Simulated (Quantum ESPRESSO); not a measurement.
Computed results, one entry a study.

```cif
data_sns2
_symmetry_space_group_name_H-M 'P 1'
_symmetry_Int_Tables_number 1
_cell_length_a 3.6390
_cell_length_b 3.6390
_cell_length_c 17.9340
_cell_angle_alpha 90.000
_cell_angle_beta 90.000
_cell_angle_gamma 120.000
_cell_volume 205.67
loop_
_atom_site_label
_atom_site_type_symbol
_atom_site_fract_x
_atom_site_fract_y
_atom_site_fract_z
_atom_site_occupancy
S1 S 0.33333 0.66667 0.58206 1
Sn2 Sn 0.00000 0.00000 0.50000 1
S3 S 0.66667 0.33333 0.41794 1
_calc_subject 'Bands by layer and vacuum level of monolayer T-SnS2'
_calc_method 'DFT, PBEsol, plane waves, ultrasoft GBRV pseudopotentials, scalar-relativistic'
_calc_program 'Quantum ESPRESSO 7.5'
_calc_settings_of_one_run 'cutoff 544.2 eV, 12×12×1 k-mesh, fd occupations, smearing width 0.02 eV, gbrv-pbesol-1.5, 21 bands, spectral half width 0.2 eV, supercell matrix ([1, 0, 0], [0, 1, 0], [0, 0, 1]), primitive lattice ([3.639, 0.0, 0.0], [-1.8195, 3.151465, 0.0], [0.0, 0.0, 17.933999]) Å, weights of the smooth orbitals' plane-wave coefficients, renormalised'
_calc_notes 'Spin–orbit coupling is left out, which matters for the heavy atoms here. The affinity uses the Kohn–Sham gap, which is too small, so the true affinity is lower and the true ionisation potential usually higher.'
_calc_ionisation_potential '6.75 eV'
_calc_electron_affinity_kohn_sham '5.21 eV'
```

Wall times in the study that this comes from, which may hold more runs than are used here (SnS2, 3 atoms, cutoff 544.2 eV), on shared hosts:

| program | run | level | k-mesh | hardware | wall time |
| --- | --- | --- | --- | --- | --- |
| Quantum ESPRESSO's pw.x | relaxation of atoms | PBEsol+D3(BJ) | 6×6×1 | 4 MPI ranks of Arm Neoverse V1 | 38 s |
| Quantum ESPRESSO's pw.x | SCF | PBEsol | 12×12×1 | 4 MPI ranks of Arm Neoverse V1 | 27 s |
| Quantum ESPRESSO's pp.x and average.x | post-processing | PBEsol | 12×12×1 | 1 thread of Arm Neoverse V1 | 2 s |
| Quantum ESPRESSO's pw.x | bands at fixed density | PBEsol | – | 4 MPI ranks of Arm Neoverse V1 | 38 s |

Each time is that of one step. Some steps read the files of earlier runs, which need not all be listed here.

[Logs are printed without paths, hosts, clocks, repeated set-up lines and the standing remarks that a program may print on its own settings, such as how far it seeks lower states.]

[Hosts, paths, dates, database ids (printed as entryN), source tags and the programs' standing remarks are cut or masked in the printed files.]

[Maps of the electrostatic potential energy from the unnamed code leave out the sawtooth potential of an applied field or a dipole correction, so their vacuum need not be flat; work functions include it.]
